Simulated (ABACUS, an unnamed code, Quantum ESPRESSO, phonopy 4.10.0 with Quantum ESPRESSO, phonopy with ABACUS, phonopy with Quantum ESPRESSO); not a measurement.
## Er (P6_3/mmc): zone-centre modes from displaced atoms

Aim: the zone-centre modes of Er (P6_3/mmc) from the forces on displaced atoms, in more than one program.

Program: Quantum ESPRESSO 7.5. Level of theory: DFT PBE, scalar-relativistic, plane waves, PseudoDojo norm-conserving, 4f in core pseudopotentials (first level). Results are calculated unless marked as measured.

**1. Set-up**

It takes space group P6_3/mmc (No. 194, hexagonal). Conventional cell: a = 3.559 Å, b = 3.559 Å, c = 5.587 Å, α = 90.00°, β = 90.00°, γ = 120.00°. Er has 12 Er at 3.47 to 3.56 Å nearest.

**2. A first look**

A cheap run with smearing and empty bands tells whether the crystal has a gap, which sets the smearing width and the k meshes later on.

This step: DFT PBE, scalar-relativistic, plane waves, norm-conserving pseudopotentials, 4f in core (unnamed code).

The input, input.yaml:

```yaml
crystal:
  lattice:
    - [3.5588, 0.0, 0.0]
    - [-1.7794, 3.08201121, 0.0]
    - [0.0, 0.0, 5.5874]
  atoms:
    - { symbol: Er, position: [0.33333333, 0.66666667, 0.25] }
    - { symbol: Er, position: [0.66666667, 0.33333333, 0.75] }
kpoints:
  mp_grid: { grid: [6, 6, 4] }
hamiltonian:
  xc: pbe
  pseudopotentials:
    kind: nc
    paw: { Er: "pseudopotentials/pbe/nc/lanthanide_3plus/Er.nc.paw" }
scf:
  occupations: { method: gaussian, width: 0.1 }
output:
  forces: true
  stress: true
  eigenvalues: true
```

Launch:

```bash
$ dft run input.yaml --threads 2 --pin off --max-ram 5120MiB --backend cpu --events-out ev --progress --plain --runs-dir out
```

Numbers of over 12 decimals in the logs are rounded to 6 here.

The program printed:

```text
Engine: dft, x86_64-unknown-linux-gnu
Pseudopotentials: kind: nc
Pseudopotential: Er, nc, valence charge 11, recommended cutoff 761.918815 eV (normal), <dir>
Functional definition: PBE
  parameter kappa = 0.804
  parameter beta = 0.066725
  exchange = pbe_x(kappa = kappa, mu = beta*pi^2/3)
  correlation = pbe_c(beta = beta)
Crystal: 2 atoms, lattice volume = 61.284 Å³
Basis set: ecut = 761.918815 eV, 2917 PW (Γ), exchange–correlation on 72×72×108 points (8 copies of the dense FFT grid, shifted against one another)
Bands: 15, of which v1, the nominal top of the filled ones, is band 11 counted from 1 (10 counted from 0)
Symmetry: 24 space group operations
Space group: P63/mmc (ITA 194), of the structure as read, at distance tolerance 3.9e-5 Å
k-points: 21 of 144
Non-local potential: Er, projectors of the file, l = 0: 2, l = 1: 2, l = 2: 2, l = 3: 1
Initial density: superposition of atomic densities (chi_scale 0.1, normalization cell)
[...]
E_xc         = -626.223980
  E_vxc        = -413.992602  (∫ρ·V_xc dr)
  E_ewald      = -1607.765696
  E_smearing   = -0.018806  (= −TS)
  E_closure    = -0.000000  (closes the sum)
  Σ components = -2456.824050   (vs F -2456.824050, Δ=0.00e0)
--- Forces (eV/Å), atoms counted from 1 ---
  atom   1  Er    -0.00000000    -0.00000000     0.00000000
  atom   2  Er    -0.00000000     0.00000000     0.00000000
  max |Σ_I F_I| component: 1.85e-17 eV/Å
--- Stress (GPa, compression-positive) ---
        0.363697       0.000000       0.000000
        0.000000       0.363697       0.000000
        0.000000       0.000000      -0.819331
  P = ⅓ Tr σ = -0.0306 GPa (-0.306 kbar)
--- Band table (eV; the first three rows and the last of 21) ---
  k-point 0: bands = [... 7 lower, -14.1832, 4.6961, 7.9152, 11.1437, 12.1390, 12.1390, 12.4985, 12.8463]
  k-point 1: bands = [... 7 lower, -14.2408, 5.1448, 7.5076, 10.9052, 11.9767, 11.9767, 12.0654, 12.5039]
  k-point 2: bands = [... 7 lower, -14.2750, 6.3038, 6.3038, 11.2350, 11.2350, 12.0532, 12.0532, 12.0532]
  k-point 20: bands = [... 7 lower, -14.2964, 9.6007, 9.6007, 9.7520, 9.7520, 10.6428, 10.6428, 13.2882]
[key lines of the parts left out:]
SCF converged after 6 iterations
Free energy (F): -2456.824050 eV
Fermi energy:    10.233722 eV
```

Run time: 0.58 s. Hardware: 2 threads of Intel Xeon Platinum 8559C (Emerald Rapids), shared host; peak memory 0.36 GiB.

Numbers from this step:

```
pressure          : -0.03065 GPa
volume per atom   : 30.64 Å³
gap on the k-mesh : 0 eV
```

No gap opens on this mesh, so smearing is kept; the start stands at -0.031 GPa.

**3. Relaxing the cell, Quantum ESPRESSO PBE**

A level has its own equilibrium cell, which is sought here. Plane waves with 4f in core potentials: the basis doesn't move with the atoms and converges with the cutoff.

This step: DFT PBE, scalar-relativistic, plane waves, PseudoDojo norm-conserving, 4f in core pseudopotentials (Quantum ESPRESSO 7.5).

The input, relax.py:

```python
import os
import numpy as np
from ase.io import read, write
from ase.calculators.espresso import Espresso, EspressoProfile
from ase.constraints import FixSymmetry
from ase.optimize import BFGS
from ase.filters import FrechetCellFilter

def calculator(label):
    return Espresso(profile=EspressoProfile(command='mpirun -n 2 pw.x -nk 2', pseudo_dir=os.path.abspath('pseudo')), directory=label,
                    pseudopotentials={'Er': 'Er.upf'}, kpts=(15, 15, 8),
                    input_data=dict(ecutwfc=58.0, ecutrho=232.0, occupations='smearing', smearing='fd', degauss=0.00735, conv_thr=1e-10,
                                    mixing_beta=0.7, electron_maxstep=200, tprnfor=True, tstress=True))

atoms = read('POSCAR')
atoms.set_constraint(FixSymmetry(atoms, symprec=1e-3))
atoms.calc = calculator('relax')
opt = BFGS(FrechetCellFilter(atoms), trajectory='relax.traj')
if not opt.run(fmax=0.002, steps=80):
    raise RuntimeError('relaxation not converged')
print('cell', atoms.cell.cellpar().round(4), 'volume per atom', round(atoms.get_volume() / len(atoms), 4))
```

The input, POSCAR:

```
Er
 1.0000000000000000
     3.5588000000000002    0.0000000000000000    0.0000000000000000
    -1.7794000000000001    3.0820112100000001    0.0000000000000000
     0.0000000000000000    0.0000000000000000    5.5873999999999997
 Er 
   2
Direct
  0.3333333300000000  0.6666666700000000  0.2500000000000000
  0.6666666700000000  0.3333333300000000  0.7500000000000001
```

Launch:

```bash
$ python relax.py
```

The program printed:

```text
[clock times left out]
Step          Energy          fmax
BFGS:    0    -2456.954123        0.086822
BFGS:    1    -2456.954228        0.075506
BFGS:    2    -2456.954531        0.017735
BFGS:    3    -2456.954540        0.015974
BFGS:    4    -2456.954573        0.000476
cell [  3.5603   3.5603   5.5574  90.      90.     120.    ] volume per atom 30.5024
```

Relaxation path:

```
step  energy less that of the first step (eV)  volume (Å³)
   1                                   0.0000        61.28
   2                                  -0.0001        61.23
   3                                  -0.0004        60.93
   4                                  -0.0004        60.94
   5                                  -0.0005        61.00
```

```
conventional cell, symmetrised  before  after  change
                         a (Å)   3.559  3.560  +0.0 %
                         b (Å)   3.559  3.560  +0.0 %
                         c (Å)   5.587  5.557  -0.5 %
              volume (Å³/atom)   30.64  30.50  -0.5 %
```

Final coordinates:

```xyz
2
Lattice="3.5603 0.0000 0.0000 -1.7801 3.0833 0.0000 0.0000 0.0000 5.5574" Properties=species:S:1:pos:R:3 pbc="T T T"
Er    0.0000    2.0555    1.3893
Er    1.7801    1.0278    4.1680
```

Numbers from this step:

```
volume per atom : 30.50 Å³
```

The cutoff is raised for this step, since the stress converges more slowly than the forces and a low one would shrink the cell.

**4. Forces on displaced atoms, Quantum ESPRESSO PBE (own cell)**

At the zone centre all cells move alike, so single atoms of the unit cell are moved, by 0.02 Å along the few directions that symmetry leaves unlike.

The input, forces.py:

```python
import os
import numpy as np
from ase.io import read, write
from ase.calculators.espresso import Espresso, EspressoProfile
from glob import glob

def calculator(label):
    return Espresso(profile=EspressoProfile(command='mpirun -n 2 pw.x -nk 2', pseudo_dir=os.path.abspath('pseudo')), directory=label,
                    pseudopotentials={'Er': 'Er.upf'}, kpts=(15, 15, 8),
                    input_data=dict(ecutwfc=44.0, ecutrho=176.0, occupations='smearing', smearing='fd', degauss=0.00735, conv_thr=1e-10,
                                    mixing_beta=0.7, electron_maxstep=200, tprnfor=True, tstress=False))

forces = []
for name in sorted(glob('POSCAR-*')):
    atoms = read(name, format='vasp')
    atoms.calc = calculator(name.replace('POSCAR', 'disp'))
    forces.append(atoms.get_forces())
    print(name, 'energy', round(atoms.get_potential_energy(), 6), 'eV  largest force', round(float(abs(forces[-1]).max()), 5), 'eV/A', flush=True)
np.save('forces.npy', np.array(forces))
```

The input, POSCAR:

```
Er
 1.0000000000000000
     3.5602511020487313    0.0000000000000000    0.0000000000000000
    -1.7801255760243666    3.0832678837919896    0.0000000000000000
     0.0000000000000000    0.0000000000000000    5.5573989999999993
 Er 
   2
Direct
  0.3333333333333332  0.6666666666666665  0.2500000000000000
  0.6666666666666665  0.3333333333333333  0.7499999999999999
```

The input, displace.py:

```python
import phonopy
from phonopy.interface.calculator import read_crystal_structure, write_supercells_with_displacements

cell, info = read_crystal_structure('POSCAR', interface_mode='vasp')
ph = phonopy.Phonopy(cell, supercell_matrix=[1, 1, 1], primitive_matrix='P')
ph.generate_displacements(distance=0.02)
write_supercells_with_displacements('vasp', ph.supercell, ph.supercells_with_displacements)
ph.save('phonopy_disp.yaml')
print(len(ph.supercells_with_displacements), 'displaced supercells of', len(ph.supercell), 'atoms')
```

Launch:

```bash
$ python displace.py
$ python forces.py
```

The program printed:

```text
POSCAR-001 energy -2456.907992 eV  largest force 0.06867 eV/A
```

The largest force component is 0.069 eV/Å. The forces are taken at 44 Ry, well under the cutoff of the relaxation, so they carry a larger basis error.

**5. Force constants by phonopy, Quantum ESPRESSO PBE (own cell)**

Forces over shifts give the constants, symmetry fills in the rest, and the drift of the forces is removed so that the acoustic modes vanish at Γ.

The input, phonons.py:

```python
import numpy as np
import phonopy

ph = phonopy.load('phonopy_disp.yaml', produce_fc=False, is_nac=False)
f = np.load('forces.npy')
ph.forces = f - f.mean(axis=1, keepdims=True)
ph.produce_force_constants()
ph.symmetrize_force_constants()
ph.run_qpoints([[0, 0, 0]])
print('THz', np.round(ph.qpoints.frequencies[0], 3))
ph.set_irreps([0, 0, 0], degeneracy_tolerance=0.05)
ph.show_irreps()
```

Launch:

```bash
$ python phonons.py
```

The program printed:

```text
THz [-0.     0.     0.     2.042  2.042  3.452]

-------------------------------
  Irreducible representations
-------------------------------
q-point: [0. 0. 0.]
Point group: 6/mmm
Point group at q-point: 6/mmm

Original rotation matrices:

     1         2         3         4         5         6
 --------  --------  --------  --------  --------  --------
  1  0  0  -1  0  0   1 -1  0  -1  1  0   0 -1  0   0  1  0
  0  1  0   0 -1  0   1  0  0  -1  0  0   1 -1  0  -1  1  0
  0  0  1   0  0 -1   0  0  1   0  0 -1   0  0  1   0  0 -1

     7         8         9        10        11        12
 --------  --------  --------  --------  --------  --------
 -1  0  0   1  0  0  -1  1  0   1 -1  0   0  1  0   0 -1  0
  0 -1  0   0  1  0  -1  0  0   1  0  0  -1  1  0   1 -1  0
  0  0  1   0  0 -1   0  0  1   0  0 -1   0  0  1   0  0 -1

    13        14        15        16        17        18
 --------  --------  --------  --------  --------  --------
  0 -1  0   0  1  0  -1  0  0   1  0  0  -1  1  0   1 -1  0
 -1  0  0   1  0  0  -1  1  0   1 -1  0   0  1  0   0 -1  0
  0  0 -1   0  0  1   0  0 -1   0  0  1   0  0 -1   0  0  1

    19        20        21        22        23        24
 --------  --------  --------  --------  --------  --------
  0  1  0   0 -1  0   1  0  0  -1  0  0   1 -1  0  -1  1  0
  1  0  0  -1  0  0   1 -1  0  -1  1  0   0 -1  0   0  1  0
  0  0 -1   0  0  1   0  0 -1   0  0  1   0  0 -1   0  0  1

Transformation matrix:

 1.000  0.000  0.000
 0.000  1.000  0.000
 0.000  0.000  1.000

Rotation matrices after transformation matrix:

     E         i        C6        S3        C3        S6
 --------  --------  --------  --------  --------  --------
  1  0  0  -1  0  0   1 -1  0  -1  1  0   0 -1  0   0  1  0
  0  1  0   0 -1  0   1  0  0  -1  0  0   1 -1  0  -1  1  0
  0  0  1   0  0 -1   0  0  1   0  0 -1   0  0  1   0  0 -1

    C2        sgh       C3        S6        C6        S3
 --------  --------  --------  --------  --------  --------
 -1  0  0   1  0  0  -1  1  0   1 -1  0   0  1  0   0 -1  0
  0 -1  0   0  1  0  -1  0  0   1  0  0  -1  1  0   1 -1  0
  0  0  1   0  0 -1   0  0  1   0  0 -1   0  0  1   0  0 -1

   C2''       sgv       C2'       sgd      C2''       sgv
 --------  --------  --------  --------  --------  --------
  0 -1  0   0  1  0  -1  0  0   1  0  0  -1  1  0   1 -1  0
 -1  0  0   1  0  0  -1  1  0   1 -1  0   0  1  0   0 -1  0
  0  0 -1   0  0  1   0  0 -1   0  0  1   0  0 -1   0  0  1

    C2'       sgd      C2''       sgv       C2'       sgd
 --------  --------  --------  --------  --------  --------
  0  1  0   0 -1  0   1  0  0  -1  0  0   1 -1  0  -1  1  0
  1  0  0  -1  0  0   1 -1  0  -1  1  0   0 -1  0   0  1  0
  0  0 -1   0  0  1   0  0 -1   0  0  1   0  0 -1   0  0  1

Character table:

  1 (  -0.000): Not found. Try adjusting tolerance value in IRREPS.
    ( 3,   0.0) ( 3, 180.0) ( 2,   0.0) ( 2, 180.0) ( 0,   0.0) ( 0,   0.0)
    ( 1, 180.0) ( 1,   0.0) ( 0,   0.0) ( 0,   0.0) ( 2,   0.0) ( 2, 180.0)
    ( 1, 180.0) ( 1,   0.0) ( 1, 180.0) ( 1,   0.0) ( 1, 180.0) ( 1,   0.0)
    ( 1, 180.0) ( 1,   0.0) ( 1, 180.0) ( 1,   0.0) ( 1, 180.0) ( 1,   0.0)

  4 (   2.042): E2g
    ( 2,   0.0) ( 2,   0.0) ( 1, 180.0) ( 1, 180.0) ( 1, 180.0) ( 1, 180.0)
    ( 2,   0.0) ( 2,   0.0) ( 1, 180.0) ( 1, 180.0) ( 1, 180.0) ( 1, 180.0)
    ( 0,   0.0) ( 0,   0.0) ( 0,   0.0) ( 0,   0.0) ( 0,   0.0) ( 0,   0.0)
    ( 0,   0.0) ( 0,   0.0) ( 0,   0.0) ( 0,   0.0) ( 0,   0.0) ( 0,   0.0)

  6 (   3.452): B1g
    ( 1,   0.0) ( 1,   0.0) ( 1, 180.0) ( 1, 180.0) ( 1,   0.0) ( 1,   0.0)
    ( 1, 180.0) ( 1, 180.0) ( 1,   0.0) ( 1,   0.0) ( 1, 180.0) ( 1, 180.0)
    ( 1, 180.0) ( 1, 180.0) ( 1,   0.0) ( 1,   0.0) ( 1, 180.0) ( 1, 180.0)
    ( 1,   0.0) ( 1,   0.0) ( 1, 180.0) ( 1, 180.0) ( 1,   0.0) ( 1,   0.0)
```

Numbers from this step:

```
highest optical zone-centre mode (no LO-TO term) : 115.2 cm⁻¹
lowest optical zone-centre mode                  : 68.13 cm⁻¹
```

No LO-TO term; unit eigenvectors of the mass-weighted matrix. Modes at Γ:

```
mode  frequency (cm⁻¹)
   1               0.0
   2               0.0
   3               0.0
   4              68.1
   5              68.1
   6             115.2
```

Displacements in mode 5 (68.1 cm⁻¹), the largest set to 1:
```
Er1  0.00  1.00  0.00
Er2  0.00 -1.00  0.00
```

Displacements in mode 6 (115.2 cm⁻¹), the largest set to 1:
```
Er1  0.00  0.00 -1.00
Er2  0.00  0.00  1.00
```

The lowest optical mode at Γ lies at 68 cm⁻¹.

**6. The level's own cell, ABACUS PBE**

A level has its own equilibrium cell, which is sought here. Plane waves with 4f in core potentials: the basis doesn't move with the atoms and converges with the cutoff.

This step: DFT PBE, scalar-relativistic, plane waves, PseudoDojo norm-conserving, 4f in core pseudopotentials (ABACUS 3.10.1).

The input, relax.py:

```python
import os
import numpy as np
from ase.io import read, write
import re
import subprocess
from ase.calculators.calculator import Calculator, all_changes
from ase.data import atomic_masses, atomic_numbers
from ase.units import Bohr, GPa
from ase.constraints import FixSymmetry
from ase.optimize import BFGS
from ase.filters import FrechetCellFilter

INPUT = """INPUT_PARAMETERS
calculation scf
basis_type pw
dft_functional pbe
ecutwfc 58.0
pseudo_dir ../pseudo
smearing_method fd
smearing_sigma 0.00735
scf_thr 1e-10
scf_nmax 200
mixing_type broyden
mixing_beta 0.5
symmetry 1
cal_force 1
cal_stress 1
"""
KPT = "K_POINTS\n0\nGamma\n15 15 8 0 0 0\n"


class Abacus(Calculator):
    implemented_properties = ['energy', 'free_energy', 'forces', 'stress']

    def calculate(self, atoms=None, properties=None, system_changes=all_changes):
        super().calculate(atoms, properties, system_changes)
        a, d = self.atoms, self.directory
        elements = list(dict.fromkeys(a.symbols))
        stru = 'ATOMIC_SPECIES\n' + ''.join(f'{e} {atomic_masses[atomic_numbers[e]]:.4f} {e}.upf\n' for e in elements)
        stru += f'\nLATTICE_CONSTANT\n{1 / Bohr:.10f}\n\nLATTICE_VECTORS\n' + ''.join('%.10f %.10f %.10f\n' % tuple(v) for v in a.cell)
        stru += '\nATOMIC_POSITIONS\nDirect\n'
        for e in elements:
            x = a.get_scaled_positions(wrap=False)[a.symbols == e]
            stru += f'\n{e}\n0.0\n{len(x)}\n' + ''.join('%.10f %.10f %.10f 1 1 1\n' % tuple(v) for v in x)
        os.makedirs(d, exist_ok=True)
        for name, text in (('INPUT', INPUT), ('KPT', KPT), ('STRU', stru)):
            open(f'{d}/{name}', 'w').write(text)
        subprocess.run('abacus > abacus.out', shell=True, cwd=d, check=True)
        log = open(f'{d}/OUT.ABACUS/running_scf.log').read()
        if 'convergence has not been achieved' in log:
            raise RuntimeError('SCF not converged')
        rows = lambda head, n, k: np.array([l.split()[-3:] for l in log.split(head)[-1].split('\n') if len(l.split()) == k and re.search(r'\d\.\d', l)][:n], float)
        self.results['energy'] = self.results['free_energy'] = float(re.findall(r'!FINAL_ETOT_IS\s+(\S+)', log)[-1])
        self.results['forces'] = rows('TOTAL-FORCE (eV/Angstrom)', len(a), 4)
        if 'TOTAL-STRESS' in log:
            self.results['stress'] = -rows('TOTAL-STRESS (KBAR)', 3, 3).flat[[0, 4, 8, 5, 2, 1]] * 0.1 * GPa


def calculator(label):
    return Abacus(directory=label)

atoms = read('POSCAR')
atoms.set_constraint(FixSymmetry(atoms, symprec=1e-3))
atoms.calc = calculator('relax')
opt = BFGS(FrechetCellFilter(atoms), trajectory='relax.traj')
if not opt.run(fmax=0.002, steps=80):
    raise RuntimeError('relaxation not converged')
print('cell', atoms.cell.cellpar().round(4), 'volume per atom', round(atoms.get_volume() / len(atoms), 4))
```

POSCAR is that of step 4.

Launch:

```bash
$ OMP_NUM_THREADS=2 python relax.py
```

The program printed:

```text
Info: Local MPI proc number: 1,OpenMP thread number: 2,Total thread number: 2,Local thread limit: 192
Info: Local MPI proc number: 1,OpenMP thread number: 2,Total thread number: 2,Local thread limit: 192
Info: Local MPI proc number: 1,OpenMP thread number: 2,Total thread number: 2,Local thread limit: 192
      [clock times left out]
Step          Energy          fmax
BFGS:    0    -2456.950197        0.003099
BFGS:    1    -2456.950197        0.002540
BFGS:    2    -2456.950198        0.000065
cell [  3.5607   3.5607   5.558   90.      90.     120.    ] volume per atom 30.5133
```

Hardly anything moved in the relaxation; the energy changed by under 0.2 meV an atom.

Numbers from this step:

* volume per atom: 30.51 Å³

Its volume is that of the first level within 0.05 %. The cutoff is raised for this step, since the stress converges more slowly than the forces and a low one would shrink the cell.

(Continued in part 2 of 2.)

[Host names and launcher messages were left out of these logs when they were recorded.]

[Logs are printed without paths, hosts, clocks, repeated set-up lines and the standing remarks that a program may print on its own settings, such as how far it seeks lower states.]

[Hosts, paths, dates, database ids (printed as entryN), source tags and the programs' standing remarks are cut or masked in the printed files.]
